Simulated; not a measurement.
# RbS3Br (model structure): second-harmonic generation and kin

How strongly does RbS3Br (model structure) double the frequency of light? The cell was made here by substitution or stacking, whether or not such a phase is known. It was built so: All Cl replaced by Br and O replaced by S in the R3m structure of RbClO3.

Calculated with an electronic-structure code; DFT, PBE, plane-wave PAW, default files, scalar-relativistic, independent-particle optical response without local fields.

Report form: the programs' logs are mostly left out.

## (1) The structure

It takes space group R3m (No. 160, trigonal). The conventional cell has a = 7.515 Å, b = 7.515 Å, c = 10.083 Å, α = 90.00°, β = 90.00°, γ = 120.00°. Rb has 9 S at 3.79 to 3.84 Å nearest. Nearest to Br lie 3 S at 1.82 Å. Nearest to S lie 1 Br at 1.82 Å and 3 Rb at 3.79 to 3.84 Å. All Cl replaced by Br and O replaced by S in the R3m structure of RbClO3. Farther neighbours and most contacts between anions are not listed.

## (2) Relaxation

Spectra hang on bond lengths, so the cell is first brought to its minimum.

This step: DFT, PBE, plane-wave PAW, default files, scalar-relativistic, relaxation.

Contents of input.yaml:

```yaml
crystal:
  lattice:
    - [3.75770962, 2.16951466, 3.36088429]
    - [-3.75770962, 2.16951466, 3.36088429]
    - [0.0, -4.33902932, 3.36088429]
  atoms:
    - { symbol: Rb, position: [0.0, 0.0, 0.0] }
    - { symbol: Br, position: [0.4668, 0.4668, 0.4668] }
    - { symbol: S, position: [0.1389, 0.5277, 0.5277] }
    - { symbol: S, position: [0.5277, 0.5277, 0.1389] }
    - { symbol: S, position: [0.5277, 0.1389, 0.5277] }
kpoints:
  mp_grid: { grid: [4, 4, 4] }
scf:
  occupations: { method: fermi_dirac, width: 0.05 }
hamiltonian:
  xc: pbe
  pseudopotentials: { kind: paw }
output:
  forces: true
  stress: true
relax:
  f_tol: 0.02
  max_steps: 50
  cell: {}
```

Command:

```
$ dft run input.yaml --threads 2 --pin off --max-ram 5120MiB --backend cpu --events-out ev --progress --plain --runs-dir out
```

The job ended after 18 s (2 threads of AMD EPYC 9R45, shared host; peak memory 0.45 GiB).

The steps of the relaxation (22 of 25):

```
step  energy less that of the first step (eV)  largest force component (eV/Å)  pressure (GPa)  volume (Å³)
   1                                   0.0000                         13.0441           22.22       164.40
   2                                  -4.8664                          2.1837            3.80       168.93
   3                                  -5.1916                          1.6585            1.61       171.96
   4                                  -5.3410                          0.8487            0.56       170.19
   6                                  -5.5360                          0.3241            1.16       148.71
   7                                  -5.5901                          0.2746            1.12       149.40
   8                                  -5.6573                          0.3804            0.63       154.90
   9                                  -5.9296                          1.5821            2.33       154.17
  10                                  -6.7003                          1.6524            5.12       152.43
  11                                  -7.1067                          1.9914            7.24       161.13
  12                                  -7.6964                          0.9233            0.54       181.97
  14                                  -7.9184                          0.1847           -0.05       192.17
  15                                  -7.9868                          0.1554           -0.11       189.82
  16                                  -8.0418                          0.1345           -0.15       189.16
  17                                  -8.1015                          0.1615           -0.33       186.53
  18                                  -8.1604                          0.1138           -0.28       182.70
  19                                  -8.1079                          0.5964            0.54       176.58
  20                                  -8.1754                          0.0589           -0.04       178.47
  22                                  -8.1893                          0.0317            0.13       174.34
  23                                  -8.1899                          0.0132            0.05       175.26
  24                                  -8.1900                          0.0010            0.00       175.78
 25*                                  -8.1904                          0.0014            0.00       175.78
```

Relaxation steps marked * repeat the geometry before them on a plane-wave basis chosen anew for their cell, so energy and pressure can jump there. Other such steps can lie between the rows shown. Relaxation step 19 was tried and not accepted.

Forces are held to the 6 operations that the run works with; a distortion that breaks them can't arise in this run.

```
conventional cell, symmetrised  before   after  change
                         a (Å)   7.515   7.574  +0.8 %
                         b (Å)   7.515   7.574  +0.8 %
                         c (Å)  10.083  10.613  +5.3 %
              volume (Å³/atom)   32.88   35.16  +6.9 %
```

The atoms that moved most (Å, as changes of fractional coordinates times the final cell):

```
atom      dx      dy      dz  length
  S3  -1.251  -0.722   0.170   1.454
  S5   1.251  -0.722   0.170   1.454
  S4   0.000   1.444   0.170   1.454
 Br2   0.000   0.000  -1.058   1.058
 Rb1   0.000   0.000   0.547   0.547
```

The relaxation ends with a largest force component of 0.0014 eV/Å and a pressure of 0.00 GPa.

## (3) Ground state and bands

First the ground state: is it a metal or has it a gap?

This step: DFT, PBE, plane-wave PAW, default files, scalar-relativistic, ground state.

Contents of input.yaml:

```yaml
crystal:
  lattice:
    - [3.7872181597, 2.186551424, 3.5377967578]
    - [-3.7872181597, 2.186551424, 3.5377967578]
    - [0.0, -4.373102848, 3.5377967578]
  atoms:
    - { symbol: Rb, position: [0.0515166263, 0.0515166263, 0.0515166263] }
    - { symbol: Br, position: [0.3671060208, 0.3671060208, 0.3671060208] }
    - { symbol: S, position: [-0.0651683147, 0.6538228338, 0.6538228338] }
    - { symbol: S, position: [0.6538228338, 0.6538228338, -0.0651683147] }
    - { symbol: S, position: [0.6538228338, -0.0651683147, 0.6538228338] }
kpoints:
  mp_grid: { grid: [4, 4, 4] }
  band_path:
    path:
      - [[0.0, 0.0, 0.0], [0.5, 0.0, 0.0], [0.5, 0.42132763, -0.42132763]]
      - [[0.57867237, 0.5, 0.42132763], [0.5, 0.5, 0.5], [0.0, 0.0, 0.0], [0.46066381, 0.0, -0.46066381]]
      - [[0.53933619, 0.46066381, 0.0], [0.5, 0.5, 0.0], [0.53933619, 0.53933619, 0.42132763], [0.5, 0.5, 0.5]]
      - [[0.5, 0.0, 0.0], [0.57867237, 0.46066381, 0.46066381]]
    npoints: 7
scf:
  occupations: { method: fermi_dirac, width: 0.05 }
  n_extra_bands: 9
hamiltonian:
  xc: pbe
  pseudopotentials: { kind: paw }
output:
  forces: true
  stress: true
  populations: true
  write_bands: true
```

Run time: 2.9 s. Hardware: 2 threads; peak memory 0.53 GiB; 5.6 s of CPU time.

This step gave:

- free energy: -8758.2485 eV
- Fermi energy: 2.640 eV
- gap by band count: 1.542 eV
- electrons: 34
- symmetry operations: 6
- pressure: 0.003195 GPa
- volume: 175.8 Å³
- gap on the path: 1.542 eV
- least direct gap on the path: 1.636 eV

There is a gap, 1.54 eV on the path. The cell is left with a pressure of 0.0 GPa after its relaxation.

## (4) Spectrum

The spectrum is a sum over vertical transitions between filled and empty bands at the fixed density, so many empty bands are needed.

This step: DFT, PBE, plane-wave PAW, default files, scalar-relativistic, independent-particle optical response without local fields.

input.yaml, the sections that differ from step 3:

```yaml
kpoints:
  mp_grid: { grid: [4, 4, 4] }
scf:
  occupations: { method: fixed }
output:
  optics:
    e_range: [0, 30]
    de: 0.05
    sigma: 0.1
    nscf_kmesh: { grid: [6, 6, 6] }
    bands: auto
# crystal, hamiltonian: as in step 3
```

The job ended after 29 s (2 threads; peak memory 1.3 GiB; 58 s of CPU time).

Numbers from this step:

```
electronic dielectric constant ε∞, mean over x, y and z (by symmetry where fewer were run)                                                          : 4.673
absorption onset, first axis (α over 10⁴ cm⁻¹, or the direct gap if that lies higher)                                                               : 1.693 eV
main peak of Im epsilon, first axis                                                                                                                 : 5.602 eV
centre of weight of the strongest loss peak in the window                                                                                           : 20.19 eV
photocurrent from vertical transitions in a film 500 nm thick on a perfect mirror (two passes), AM1.5G, no front reflection, all carriers collected : 22.16 mA/cm²
least direct gap on the mesh                                                                                                                        : 1.636 eV
bands summed                                                                                                                                        : 89
spectra valid up to                                                                                                                                 : 27.94 eV
program's estimate of the k-sum error in Im epsilon                                                                                                 : 0.09 %
electrons in the f-sum                                                                                                                              : 29.91
```

The Im ε has structure finer than the step of the table below, so its rows give means over 0.5 eV, whole bins alone (the curve runs from 0 to 25.3 eV). Peaks (eV: height): E ∥ x or y 3.40: 11.5, 5.60: 14.7, 6.60: 6.57, 7.75: 8.79, 8.30: 5.81, 9.35: 3.57; E ∥ z 3.45: 0.927, 7.05: 6.76, 7.60: 4.4, 9.20: 3.18, 10.60: 3.56, 18.40: 1.51.

The Im ε by photon energy; means over each step:

```
photon energy (eV)  E ∥ x or y   E ∥ z
               1.0           0       0
               1.5      0.0852  0.0292
               2.0       0.828   0.108
               2.5        3.02   0.141
               3.0        4.03   0.333
               3.5        10.2   0.653
               4.0        4.94   0.450
               4.5       0.188  0.0763
               5.0      0.0823  0.0876
               5.5        7.91   0.383
               6.0        2.15    1.06
               6.5        4.78    2.81
               7.0        4.39    5.31
               7.5        3.39    3.36
               8.0        5.16    2.21
               8.5        3.10    2.16
               9.0        2.23    2.42
               9.5        2.91    2.21
              10.0        1.73    2.54
              10.5        2.05    3.23
              11.0        1.68    2.98
              11.5        1.20    2.53
              12.0        1.08    2.00
              12.5        1.26    1.97
              13.0        1.14    1.89
              13.5       0.948    1.92
              14.0       0.806    1.78
              14.5       0.555    1.40
              15.0       0.576    1.22
              15.5       0.753   0.858
              16.0       0.823   0.890
              16.5        1.10    1.28
              17.0        1.36    1.24
              17.5        1.44    1.01
              18.0       0.878    1.09
              18.5        1.03    1.23
              19.0       0.543   0.677
              19.5       0.623   0.747
              20.0       0.375   0.608
              20.5       0.285   0.412
              21.0       0.274   0.428
              21.5       0.315   0.386
              22.0       0.278   0.265
              22.5       0.224   0.211
              23.0       0.269   0.205
              23.5       0.234   0.180
              24.0       0.189   0.177
              24.5       0.181   0.178
              25.0       0.140   0.182
```

## (5) Second-order susceptibility

The static χ(2) follows from first-order wave functions by the 2n+1 theorem, local fields included.

This step: DFT, PBE, plane-wave PAW, default files, scalar-relativistic, static second-order response by perturbation theory.

Changes to input.yaml since step 4:

```diff
@@ -18,8 +18,3 @@
   pseudopotentials: { kind: paw }
-output:
-  optics:
-    e_range: [0, 30]
-    de: 0.05
-    sigma: 0.1
-    nscf_kmesh: { grid: [6, 6, 6] }
-    bands: auto
+dielectric:
+  raman: true
```

It took 81 s on 2 threads; peak memory 1.3 GiB; 2.7 min of CPU time.

Numbers from this step:

| Property | Result |
| --- | --- |
| largest chi(2) component at low energy | 153.2 pm/V |

Static second-order susceptibility; symmetry ties some of these components together. Chi2, by row:

```
component  χ(2) (pm/V)  d (pm/V)
      xxy        153.2     76.61
      xxz       -23.99       -12
      yyy       -153.2    -76.61
      yyz       -23.99       -12
      zzz          5.5      2.75
```

## (6) Results

```json
{
 "gap on the path": "1.54 eV",
 "least direct gap on the path": "1.64 eV",
 "electronic dielectric constant ε∞, mean over x, y and z (by symmetry where fewer were run) (independent particles)": "4.67",
 "absorption onset, first axis (α over 10⁴ cm⁻¹, or the direct gap if that lies higher)": "1.69 eV",
 "main peak of Im epsilon, first axis": "5.60 eV",
 "centre of weight of the strongest loss peak in the window, first axis": "20.2 eV",
 "photocurrent from vertical transitions in a film 500 nm thick on a perfect mirror (two passes), AM1.5G, no front reflection, all carriers collected": "22.2 mA/cm²",
 "largest chi(2) component at low energy (second-order susceptibility)": "153 pm/V"
}
```

What this shows: The largest component at low energy is 153 pm/V. In the base spectrum excitons and phonon-assisted transitions are missing, and so are local fields; PBE gaps are as a rule too small, which pulls the onset down and ε∞ up. In the base run ε includes the program's bounded estimate of what the bands above those summed add.

[Logs are printed without paths, hosts, clocks, repeated set-up lines and the standing remarks that a program may print on its own settings, such as how far it seeks lower states.]

[Hosts, paths, dates, database ids (printed as entryN), source tags and the programs' standing remarks are cut or masked in the printed files.]
